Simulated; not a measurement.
# Se_F-Sr_Li (−1) in a 54-atom cell of LiF (Fm-3m)

Aim: the structure, spin and electronic states of Se_F-Sr_Li in LiF (Fm-3m) with charge −1. The model is a cell of 54 host atoms with 1 F and 1 Li taken out and 1 Se and 1 Sr put in.

Calculated with an electronic-structure code; plane-wave PAW DFT, PBEsol; relaxation and single points of a defect supercell at fixed charge in a uniform background.

### 1. Set-up

The cell holds 54 atoms: 26 Li, 26 F, 1 Se and 1 Sr. Its edges and angles: a = 8.499 Å, b = 8.499 Å, c = 8.499 Å, α = 60.0°, β = 60.0°, γ = 60.0°. It derives from LiF (space group Fm-3m). Nearest the centre at fractional (0.417, 0.583, 0.583): Se28 at 1.00 Å, Sr35 at 1.00 Å, Li33 at 2.24 Å, Li29 at 2.24 Å, F16 at 2.24 Å, F12 at 2.24 Å, Li51 at 2.24 Å, Li47 at 2.24 Å. The cell carries charge −1.

Structure file:

```xyz
54
Lattice="0.0000 6.0099 6.0099 6.0099 0.0000 6.0099 6.0099 6.0099 0.0000" Properties=species:S:1:pos:R:3 pbc="T T T"
Li    0.0000    0.0000    0.0000
F     2.0033    2.0033    2.0033
Li    2.0033    2.0033    0.0000
F     4.0066    4.0066    2.0033
Li    4.0066    4.0066    0.0000
F     6.0099    6.0099    2.0033
Li    2.0033    0.0000    2.0033
F     4.0066    2.0033    4.0066
Li    4.0066    2.0033    2.0033
F     6.0099    4.0066    4.0066
Li    6.0099    4.0066    2.0033
F     8.0132    6.0099    4.0066
Li    4.0066    0.0000    4.0066
F     6.0099    2.0033    6.0099
Li    6.0099    2.0033    4.0066
F     8.0132    4.0066    6.0099
Li    8.0132    4.0066    4.0066
F    10.0165    6.0099    6.0099
Li    0.0000    2.0033    2.0033
F     2.0033    4.0066    4.0066
Li    2.0033    4.0066    2.0033
F     4.0066    6.0099    4.0066
Li    4.0066    6.0099    2.0033
F     6.0099    8.0132    4.0066
Li    2.0033    2.0033    4.0066
F     4.0066    4.0066    6.0099
Li    4.0066    4.0066    4.0066
Se    6.0099    6.0099    6.0099
Li    6.0099    6.0099    4.0066
F     8.0132    8.0132    6.0099
Li    4.0066    2.0033    6.0099
F     6.0099    4.0066    8.0132
Li    6.0099    4.0066    6.0099
F     8.0132    6.0099    8.0132
Sr    8.0132    6.0099    6.0099
F    10.0165    8.0132    8.0132
Li    0.0000    4.0066    4.0066
F     2.0033    6.0099    6.0099
Li    2.0033    6.0099    4.0066
F     4.0066    8.0132    6.0099
Li    4.0066    8.0132    4.0066
F     6.0099   10.0165    6.0099
Li    2.0033    4.0066    6.0099
F     4.0066    6.0099    8.0132
Li    4.0066    6.0099    6.0099
F     6.0099    8.0132    8.0132
Li    6.0099    8.0132    6.0099
F     8.0132   10.0165    8.0132
Li    4.0066    4.0066    8.0132
F     6.0099    6.0099   10.0165
Li    6.0099    6.0099    8.0132
F     8.0132    8.0132   10.0165
Li    8.0132    8.0132    8.0132
F    10.0165   10.0165   10.0165
```

Known beforehand: the electronic dielectric constant, 2.09, and the static one, 9.46, from a response run on this crystal (DFPT, PBEsol) at that run's own cell.

The cell's shortest repeat is 8.5 Å.

The run is spin-polarised, with the moment locked to 1 μB.

### 2. Relaxation, PBEsol

Each atom starts 0.05 Å or so off its site in a random direction: a symmetric start keeps its symmetry, and would miss off-centre moves and Jahn–Teller distortions. Forces are taken at one point at (¼, ¼, ¼). The cell holds 1 electron more than the neutral one, with a uniform background that keeps it neutral on the whole. The electron count is odd, so at least one spin is unpaired; this run locks the moment at 1 μB.

The input, qm1_M1.relax/input.yaml:

```yaml
crystal:
  lattice:
    - [0.0, 2.00329385, 2.00329385]
    - [2.00329385, 0.0, 2.00329385]
    - [2.00329385, 2.00329385, 0.0]
  atoms:
    - { symbol: Li, position: [0.0, 0.0, 0.0] }
    - { symbol: F, position: [0.5, 0.5, 0.5] }
  supercell: [3, 3, 3]
  defects:
    - { substitution: { at: 27, symbol: Se } }
    - { substitution: { at: 34, symbol: Sr } }
total_charge: -1
basis:
  ecutwfc: 420
  xc_grid: 2
hamiltonian:
  xc: pbesol
  pseudopotentials: { kind: paw, paw: { folder: soft_1 }, xc_functional: pbe }
kpoints:
  mp_grid: { grid: [1, 1, 1], shift: [0.25, 0.25, 0.25] }
magnetization:
  spin_polarized: true
  initial_magnetization: 1
  spin_locking: { lock_magnetization: hard }
scf:
  occupations: { method: fixed }
  max_iter: 100
output:
  forces: true
  charged_corrections:
    epsilon: 2.09
    static_epsilon: 9.46
    defect_position: [0.416667, 0.583333, 0.583333]
relax:
  f_tol: 0.02
  max_steps: 80
  random_displacement: { amplitude: 0.05, seed: 5767 }
checkpoint:
  write: "../qm1_M1.relax.run"
  compress: false
  write_wavefunctions: true
  write_every: 100000
```

Started as:

```bash
$ dft run input.yaml --threads 4 --pin off --max-ram 7536MiB --backend cpu --events-out ev --progress --plain --runs-dir out
```

Numbers of over 12 decimals in the logs are rounded to 6 here.

What it wrote:

```text
[... repeated set-up lines and file paths are left out, and long positions are rounded to six places ...]
Engine: dft, aarch64-unknown-linux-gnu
Pseudopotentials: kind: paw
Pseudopotential: Li, paw, valence charge 3, recommended cutoff 420 eV (normal), soft_1/Li.paw
Pseudopotential: F, paw, valence charge 7, recommended cutoff 420 eV (normal), soft_1/F.paw
Pseudopotential: Se, paw, valence charge 16, recommended cutoff 420 eV (normal), soft_1/Se.paw
Pseudopotential: Sr, paw, valence charge 10, recommended cutoff 420 eV (normal), soft_1/Sr.paw
Functional definition: PBEsol
  exchange = pbesol_x
  correlation = pbesol_c
Crystal: 54 atoms, lattice volume = 434.138 Å³
Basis set: ecut = 420 eV, 8441 PW (Γ), exchange–correlation on 120×120×120 points (8 copies of the dense FFT grid, shifted against one another)
Bands: 198, of which v1, the nominal top of the filled ones, is band 144 counted from 1 (143 counted from 0)
Symmetry: 1 space group operations
k-points: 1
Non-local potential: Li, projectors of the file, l = 0: 3, l = 1: 2, l = 2: 1
Non-local potential: F, projectors of the file, l = 0: 2, l = 1: 2, l = 2: 1
Non-local potential: Se, projectors of the file, l = 0: 2, l = 1: 2, l = 2: 3, l = 3: 1
Non-local potential: Sr, projectors of the file, l = 0: 3, l = 1: 2, l = 2: 2
PAW form: soft (Blöchl's): semilocal exchange-correlation on the pseudo side does not see the compensation charge
PAW frozen core: F, regenerated for the run's functional, and the local potential with it (the file was generated under x = pbe(κ = 0.804, μ = 0.219515), c = pbe(β = 0.066725))
PAW frozen core: Se, regenerated for the run's functional, and the local potential with it (the file was generated under x = pbe(κ = 0.804, μ = 0.219515), c = pbe(β = 0.066725))
PAW frozen core: Sr, regenerated for the run's functional, and the local potential with it (the file was generated under x = pbe(κ = 0.804, μ = 0.219515), c = pbe(β = 0.066725))
PAW one-centre angular grid: Li, 110 points (default); XC on 64 Gauss nodes
PAW one-centre angular grid: F, 110 points (default); XC on 64 Gauss nodes
PAW one-centre angular grid: Se, 590 points (default); XC on 64 Gauss nodes
PAW one-centre angular grid: Sr, 110 points (default); XC on 64 Gauss nodes
Initial density: superposition of atomic densities (chi_scale 0.1, normalization cell, long waves kept (reshape's long-wave potential 0.56 eV rms))
Starting moments: Σ|m| = 1 μB on 54 of 54 sites
Initial wavefunctions: pseudopotential atomic-orbital guess
Functional: x = pbesol(κ = 0.804, μ = 0.123457), c = pbesol(β = 0.046)
SCF iter   1: F=—  HF=-35105.030270 eV  |F-HF|=—  |Δ(HF+E_count)|=         —  Δρ=6.61e-2 (↑6.61e-2 ↓6.34e-2)  dr2=1.54e2  dr2_m=1.56e-1  M=1.000 μB ∫|m|=1.046 μB  β_m=0.30  ethr=3.10e-3  ⟨swp⟩=8.0  Hψ=1652  notcnv=0  defer=104
preconditioner: auto → Resta (q_TF=auto, 2.546 Å⁻¹)  ε∞=3.1  [insulator: Δε(μ)=0.115 eV  Ē_g=18.264 eV  n_scr=112 (ndim 8)  ℏωp=26.3 eV  f_vac=0.000  ε∞_Penn≈3.1]
spin=Collinear: Resta preconditioning applied to the charge; magnetization (m = ρ↑ − ρ↓) channel mixes plain (no charge-response kernel on spin).
SCF iter   2: F=—  HF=-35075.036987 eV  |F-HF|=—  |Δ(HF+E_count)|=    3.00e1  Δρ=3.19e-2 (↑3.19e-2 ↓3.00e-2)  dr2=4.65e1  dr2_m=7.69e-2  M=1.000 μB ∫|m|=1.047 μB  β_m=0.44  ethr=3.10e-3  ⟨swp⟩=4.0  Hψ=880  notcnv=0  defer=104
SCF iter   3: F=—  HF=-35061.572575 eV  |F-HF|=—  |Δ(HF+E_count)|=    1.35e1  Δρ=1.27e-2 (↑1.13e-2 ↓1.27e-2)  dr2=3.77e0  dr2_m=5.04e-2  M=1.000 μB ∫|m|=1.036 μB  β_m=0.50  ethr=3.10e-3  ⟨swp⟩=5.0  Hψ=670  notcnv=0  defer=102
SCF iter   4: F=—  HF=-35060.685227 eV  |F-HF|=—  |Δ(HF+E_count)|=   8.87e-1  Δρ=5.17e-3 (↑5.17e-3 ↓5.17e-3)  dr2=3.27e-1  dr2_m=2.06e-2  M=1.000 μB ∫|m|=1.041 μB  β_m=0.63  ethr=1.31e-3  ⟨swp⟩=4.5  Hψ=720  notcnv=0  defer=103
SCF iter   5: F=—  HF=-35060.692472 eV  |F-HF|=—  |Δ(HF+E_count)|=   7.25e-3  Δρ=1.89e-3 (↑1.80e-3 ↓1.89e-3)  dr2=3.90e-2  dr2_m=1.01e-3  M=1.000 μB ∫|m|=1.033 μB  β_m=0.66  ethr=1.14e-4  ⟨swp⟩=5.0  Hψ=716  notcnv=0  defer=105
SCF iter   6: F=—  HF=-35060.692546 eV  |F-HF|=—  |Δ(HF+E_count)|=   7.33e-5  Δρ=5.88e-4 (↑5.88e-4 ↓5.45e-4)  dr2=3.78e-3  dr2_m=8.39e-5  M=1.000 μB ∫|m|=1.033 μB  β_m=0.70  ethr=1.36e-5  ⟨swp⟩=4.5  Hψ=595  notcnv=0  defer=105
SCF iter   7: F=—  HF=-35060.693120 eV  |F-HF|=—  |Δ(HF+E_count)|=   5.74e-4  Δρ=1.81e-4 (↑1.65e-4 ↓1.81e-4)  dr2=3.30e-4  dr2_m=1.12e-5  M=1.000 μB ∫|m|=1.033 μB  β_m=0.73  ethr=1.32e-6  ⟨swp⟩=2.0  Hψ=573  notcnv=0  defer=105
SCF iter   8: F=—  HF=-35060.693174 eV  |F-HF|=—  |Δ(HF+E_count)|=   5.43e-5  Δρ=5.27e-5 (↑5.27e-5 ↓5.20e-5)  dr2=3.02e-5  dr2_m=1.31e-6  M=1.000 μB ∫|m|=1.033 μB  β_m=0.74  ethr=1.15e-7  ⟨swp⟩=2.0  Hψ=584  notcnv=0  defer=105
SCF iter   9: F=—  HF=-35060.693180 eV  |F-HF|=—  |Δ(HF+E_count)|=   5.75e-6  Δρ=1.74e-5 (↑1.74e-5 ↓1.56e-5)  dr2=3.35e-6  dr2_m=8.71e-8  M=1.000 μB ∫|m|=1.033 μB  β_m=0.79  ethr=3.48e-9  ⟨swp⟩=4.5  Hψ=1266  notcnv=0
SCF iter  10: F=-35060.693180 eV  HF=-35060.693180 eV  |F-HF|=6.13e-7  |Δ(HF+E_count)|=   7.02e-7  Δρ=9.04e-6 (↑9.01e-6 ↓9.04e-6)  dr2=8.29e-7  dr2_m=4.32e-9  M=1.000 μB ∫|m|=1.033 μB  ethr=1.17e-9  ⟨swp⟩=3.5  Hψ=979  notcnv=0
SCF 1 converged in 10 iterations: F = -35060.693180 eV  dr2 = 8.29e-7
  greatest PAW one-centre occupation: 1.000 electrons in one spin orbital (limit 2), on the Li atom at site 32 (counted from 0), in its partial waves of l = 0
relax step   1: F+E_penalty+E_count = -35060.69317985 eV  Δ(F+E_penalty+E_count) = +0.000e0 eV  max|allowed force component| = 1.823e1 eV/Å  Δτ_max = 0.0000 Å  (10 SCF iters, dr2 threshold 1.00e-5 eV, accepted)
[... the SCF cycles and remarks between the steps are left out from here to the last step ...]
relax step   2: F+E_penalty+E_count = -35067.18701676 eV  Δ(F+E_penalty+E_count) = -6.494e0 eV  max|allowed force component| = 5.153e0 eV/Å  Δτ_max = 0.1974 Å  (6 SCF iters, dr2 threshold 1.00e-4 eV, accepted)
relax step   3: F+E_penalty+E_count = -35070.90518463 eV  Δ(F+E_penalty+E_count) = -3.718e0 eV  max|allowed force component| = 1.598e0 eV/Å  Δτ_max = 0.2000 Å  (7 SCF iters, dr2 threshold 1.00e-4 eV, accepted)
relax step   4: F+E_penalty+E_count = -35071.51033119 eV  Δ(F+E_penalty+E_count) = -6.051e-1 eV  max|allowed force component| = 6.260e-1 eV/Å  Δτ_max = 0.2000 Å  (7 SCF iters, dr2 threshold 1.00e-4 eV, accepted)
relax step   5: F+E_penalty+E_count = -35071.74520457 eV  Δ(F+E_penalty+E_count) = -2.349e-1 eV  max|allowed force component| = 4.716e-1 eV/Å  Δτ_max = 0.1961 Å  (7 SCF iters, dr2 threshold 3.77e-5 eV, accepted)
[...]
relax step  13: F+E_penalty+E_count = -35071.90387543 eV  Δ(F+E_penalty+E_count) = -6.518e-3 eV  max|allowed force component| = 7.666e-2 eV/Å  Δτ_max = 0.1097 Å  (7 SCF iters, dr2 threshold 2.74e-6 eV, accepted)
relax step  14: F+E_penalty+E_count = -35071.88363944 eV  Δ(F+E_penalty+E_count) = +2.024e-2 eV  max|allowed force component| = 2.966e-1 eV/Å  Δτ_max = 0.0880 Å  (7 SCF iters, dr2 threshold 5.26e-6 eV, rejected (line search))
relax step  15: F+E_penalty+E_count = -35071.91512545 eV  Δ(F+E_penalty+E_count) = -1.125e-2 eV  max|allowed force component| = 4.201e-2 eV/Å  Δτ_max = 0.0429 Å  (8 SCF iters, accepted)
relax step  16: F+E_penalty+E_count = -35071.90783472 eV  Δ(F+E_penalty+E_count) = +7.291e-3 eV  max|allowed force component| = 2.033e-1 eV/Å  Δτ_max = 0.0844 Å  (8 SCF iters, dr2 threshold 5.30e-7 eV, rejected (line search))
relax step  17: F+E_penalty+E_count = -35071.91814239 eV  Δ(F+E_penalty+E_count) = -3.017e-3 eV  max|allowed force component| = 3.002e-2 eV/Å  Δτ_max = 0.0409 Å  (8 SCF iters, accepted)
relax step  18: F+E_penalty+E_count = -35071.91825989 eV  Δ(F+E_penalty+E_count) = -1.175e-4 eV  max|allowed force component| = 2.393e-2 eV/Å  Δτ_max = 0.0401 Å  (8 SCF iters, accepted)
SCF iter   1: F=—  HF=-35071.918631 eV  |F-HF|=—  |Δ(HF+E_count)|=         —  Δρ=6.59e-4 (↑6.59e-4 ↓6.53e-4)  dr2=4.28e-3  dr2_m=9.39e-5  M=1.000 μB ∫|m|=1.028 μB  β_m=0.30  ethr=1.44e-5  ⟨swp⟩=6.0  Hψ=714  notcnv=0  defer=105
SCF iter   2: F=—  HF=-35071.918472 eV  |F-HF|=—  |Δ(HF+E_count)|=   1.59e-4  Δρ=4.53e-4 (↑4.53e-4 ↓4.51e-4)  dr2=2.02e-3  dr2_m=4.56e-5  M=1.000 μB ∫|m|=1.028 μB  β_m=0.61  ethr=1.49e-6  ⟨swp⟩=2.0  Hψ=420  notcnv=0  defer=105
SCF iter   3: F=—  HF=-35071.918464 eV  |F-HF|=—  |Δ(HF+E_count)|=   8.15e-6  Δρ=7.13e-5 (↑6.96e-5 ↓7.13e-5)  dr2=6.81e-5  dr2_m=5.03e-7  M=1.000 μB ∫|m|=1.029 μB  β_m=0.67  ethr=7.05e-7  ⟨swp⟩=2.5  Hψ=574  notcnv=0  defer=105
SCF iter   4: F=—  HF=-35071.919076 eV  |F-HF|=—  |Δ(HF+E_count)|=   6.12e-4  Δρ=3.44e-5 (↑3.44e-5 ↓3.33e-5)  dr2=1.26e-5  dr2_m=1.20e-7  M=1.000 μB ∫|m|=1.029 μB  β_m=0.71  ethr=2.37e-8  ⟨swp⟩=2.0  Hψ=523  notcnv=0  defer=99
SCF iter   5: F=—  HF=-35071.919076 eV  |F-HF|=—  |Δ(HF+E_count)|=   6.09e-7  Δρ=6.85e-6 (↑6.66e-6 ↓6.85e-6)  dr2=6.48e-7  dr2_m=2.73e-8  M=1.000 μB ∫|m|=1.029 μB  β_m=0.78  ethr=4.41e-9  ⟨swp⟩=2.0  Hψ=523  notcnv=0  defer=100
SCF iter   6: F=—  HF=-35071.919076 eV  |F-HF|=—  |Δ(HF+E_count)|=   2.17e-7  Δρ=3.14e-6 (↑3.14e-6 ↓2.93e-6)  dr2=1.11e-7  dr2_m=4.77e-9  M=1.000 μB ∫|m|=1.029 μB  β_m=0.82  ethr=3.48e-11  ⟨swp⟩=4.5  Hψ=1150  notcnv=0
SCF iter   7: F=-35071.919076 eV  HF=-35071.919076 eV  |F-HF|=1.22e-8  |Δ(HF+E_count)|=   4.33e-8  Δρ=1.39e-6 (↑1.39e-6 ↓1.36e-6)  dr2=2.16e-8  dr2_m=1.84e-10  M=1.000 μB ∫|m|=1.029 μB  ethr=3.48e-11  ⟨swp⟩=4.0  Hψ=964  notcnv=0
SCF 19 converged in 7 iterations: F = -35071.919076 eV  dr2 = 2.16e-8
relax step  19: F+E_penalty+E_count = -35071.91907579 eV  Δ(F+E_penalty+E_count) = -8.159e-4 eV  max|allowed force component| = 6.988e-3 eV/Å  Δτ_max = 0.0184 Å  (7 SCF iters, accepted)
NSCF: frozen V_eff on 1 k-points
the band table was solved once a step of the walk had ended and its energy, with any forces and stress, was formed, with the checks that follow a solve (1911 applications of the Hamiltonian). They found nothing against the state; [...]
SCF converged after 7 iterations
Stability checked in part: among states of this total moment the steps that led to this state did not find it unstable. No probe was made; neither looks for a lower state of another moment (fixed_total_moment; see scf.lower_state_search)
Magnetization: 1.0000 μB (144.0000 up, 143.0000 down)
Absolute magnetization: 1.0280 μB (∫|ρ↑−ρ↓|, with the PAW one-centre terms)
Spin contamination: 0.0013 ħ² per cell (⟨S²⟩ above its minimum at these occupations)
Per-site moments (μB) at R_I (Å): [(0.00619529, 0.723607), (0.000587573, 0.806708), (0.000687085, 0.746742), [... 51 left out ...]
Free energy (F): -35071.919076 eV
Harris-Foulkes:  -35071.919076 eV  (|F-HF|=1.22e-8)
Internal energy: -35071.919076 eV  (E = F + TS)
E sigma→0 (E₀):  -35071.919076 eV
Fermi energy:    10.054524 (↑ 10.054524, ↓ 6.111716) eV
--- Per-component energies (eV) ---
  E_band       = -3222.517178
  E_kinetic    = 6020.502210
  E_local      = -19631.237293  (includes V_loc(G=0)·N_el)
  E_nonlocal   = 1664.670661
  E_hartree    = 7224.417403
  E_xc         = -2515.800138
  E_vxc        = -3163.132324  (∫ρ·V_xc dr)
  E_paw        = -10475.980668  (= ΣΔE_a)
  E_vpaw       = -2562.174011  (= ΣTr[D̂ρ^β])
  E_aug_tail   = 0.024887  (compensation charges beyond the density's cutoff)
  E_ewald      = -17360.762446
  E_core_change = 2.246309  (= ΣΔE_core)
  E_smearing   = -0.000000  (= −TS)
  E_closure    = 0.000000  (closes the sum)
  E_deformation_potential = -17.182411  (in the stress; not in F)
  Σ components = -35071.919076   (vs F -35071.919076, Δ=0.00e0)
--- Forces (eV/Å), atoms counted from 1 ---
  atom   1  Li     0.00173588    -0.00090348    -0.00023218
  atom   2  F     -0.00240511     0.00337786     0.00380793
  [... 9 atoms left out ...]
  atom  12  F     -0.00100765    -0.00048176     0.00128524
  [... 3 atoms left out ...]
  atom  16  F     -0.00127012     0.00090280    -0.00127031
  [... 11 atoms left out ...]
  atom  28  Se    -0.00242306     0.00518862     0.00092097
  atom  29  Li    -0.00030771    -0.00431355     0.00023655
  atom  30  F      0.00137246    -0.00019796    -0.00259345
  [... 2 atoms left out ...]
  atom  33  Li    -0.00033311    -0.00008968    -0.00485335
  atom  34  F      0.00082600    -0.00286851    -0.00011122
  atom  35  Sr    -0.00613539     0.00311735     0.00529056
  [... 11 atoms left out ...]
  atom  47  Li     0.00244024     0.00064413    -0.00160527
  [... 3 atoms left out ...]
  atom  51  Li     0.00420741    -0.00039436     0.00034021
  [... 3 atoms left out ...]
  max |Σ_I F_I| component: 1.02e-4 eV/Å
--- Charged-cell corrections in eV (Makov–Payne, q = -1.000 e, ε = 9.460) ---
  F (periodic)     = -35071.919076  (uncorrected; the corrections below are reported, never added to it)
  E_corr1          = +0.290309  (monopole, q²α_M/2εL)
  F Makov-Payne    = -35071.628766  (F + E_corr1; no measured alignment; for a localised charge, not one spread in a band: unchecked)
  no potential alignment in this run, which stands beside a crystal: run the host's input off dft write-host-input, and read the two finished runs by dft place-levels (neither reads a slab, a wire or a sheet, whose cell leaves a vacuum)
--- Band table (eV) ---
  k-point 0 ↑: bands = ["-38.4065", "-38.3275", "-38.2975", "-38.2955", [... 190 left out ...] "19.1422", "19.1920", "19.5398", "19.7382"]
  k-point 0 ↓: bands = ["-38.3994", "-38.3252", "-38.2944", "-38.2933", [... 190 left out ...] "19.1856", "19.2865", "19.6081", "19.8043"]
--- Relaxed structure (19 steps of the walk, 15 accepted, 0 SCFs on fresh bases) ---
  F+E_penalty+E_count = -35071.91907579 eV   max|allowed force component| = 6.988e-3 eV/Å
  atoms:
    - { symbol: Li, position: [0.020160, -0.006387, -0.008386] }
    - { symbol: F, position: [0.171168, 0.163823, 0.163812] }
    [... 9 atoms left out ...]
    - { symbol: F, position: [0.143398, 0.479790, 0.866735] }
    [... 3 atoms left out ...]
    - { symbol: F, position: [0.143570, 0.865517, 0.479705] }
    [... 11 atoms left out ...]
    - { symbol: Se, position: [0.499850, 0.484036, 0.486490] }
    - { symbol: Li, position: [0.308845, 0.318933, 0.719491] }
    - { symbol: F, position: [0.521246, 0.477461, 0.851402] }
    [... 2 atoms left out ...]
    - { symbol: Li, position: [0.304152, 0.711391, 0.323996] }
    - { symbol: F, position: [0.521318, 0.850977, 0.476745] }
    - { symbol: Sr, position: [0.297481, 0.704492, 0.704271] }
    [... 11 atoms left out ...]
    - { symbol: Li, position: [0.674501, 0.334552, 0.679831] }
    [... 3 atoms left out ...]
    - { symbol: Li, position: [0.672083, 0.680859, 0.331791] }
    [... 3 atoms left out ...]
```

Elapsed: 2.5 min, on 4 threads of Arm Neoverse V1, shared host; peak memory 1.3 GiB; 9.8 min of CPU time.

Step by step:

```tsv
step	energy less that of the first step (eV)	largest force component (eV/Å)
1	0.0000	18.2347
2	-6.4938	5.1525
3	-10.2120	1.5984
4	-10.8172	0.6260
5	-11.0520	0.4716
6	-11.1270	0.2820
7	-10.8656	0.7375
8	-11.1736	0.0906
9	-11.1401	0.2211
10	-11.1857	0.0507
11	-11.1946	0.0585
12	-11.2042	0.0554
13	-11.2107	0.0767
14	-11.1905	0.2966
15	-11.2219	0.0420
16	-11.2147	0.2033
17	-11.2250	0.0300
18	-11.2251	0.0239
19	-11.2259	0.0070
```

Relaxation steps 7, 9, 14, 16 were tried and not accepted.

The atoms that moved most (Å, from the sites as typed, ahead of the random displacement, the mean shift of all atoms taken out):

```tsv
atom	dx	dy	dz	length
F18	0.460	-0.612	-0.611	0.979
Sr35	0.457	0.012	0.012	0.458
Li29	0.235	0.172	-0.233	0.373
Li45	-0.339	0.018	0.013	0.339
Li33	0.217	-0.230	0.094	0.330
F12	0.083	0.062	-0.261	0.281
Li23	0.098	0.110	0.235	0.278
F16	0.076	-0.260	0.055	0.276
```

The largest force component ends at 0.0070 eV/Å, within the tolerance of 0.02 eV/Å. The energy fell by 11.23 eV, counted from the randomly displaced start.

The atoms nearest to the centre after the run:

```tsv
atom	distance (Å)
Se28	1.186
Sr35	1.455
Li51	2.314
Li47	2.318
Li33	2.372
Li29	2.372
F34	2.438
F30	2.443
```

(Continued in part 2 of 2.)

[Logs are printed without paths, hosts, clocks, repeated set-up lines and the standing remarks that a program may print on its own settings, such as how far it seeks lower states.]

[Hosts, paths, dates, database ids (printed as entryN), source tags and the programs' standing remarks are cut or masked in the printed files.]

[A defect's name tells the site on which it was built; relaxed atoms can leave that site.]

[For some hosts the program warned that the k-mesh of the response run may be too coarse for force constants and the static dielectric constant; such warnings are not shown here.]
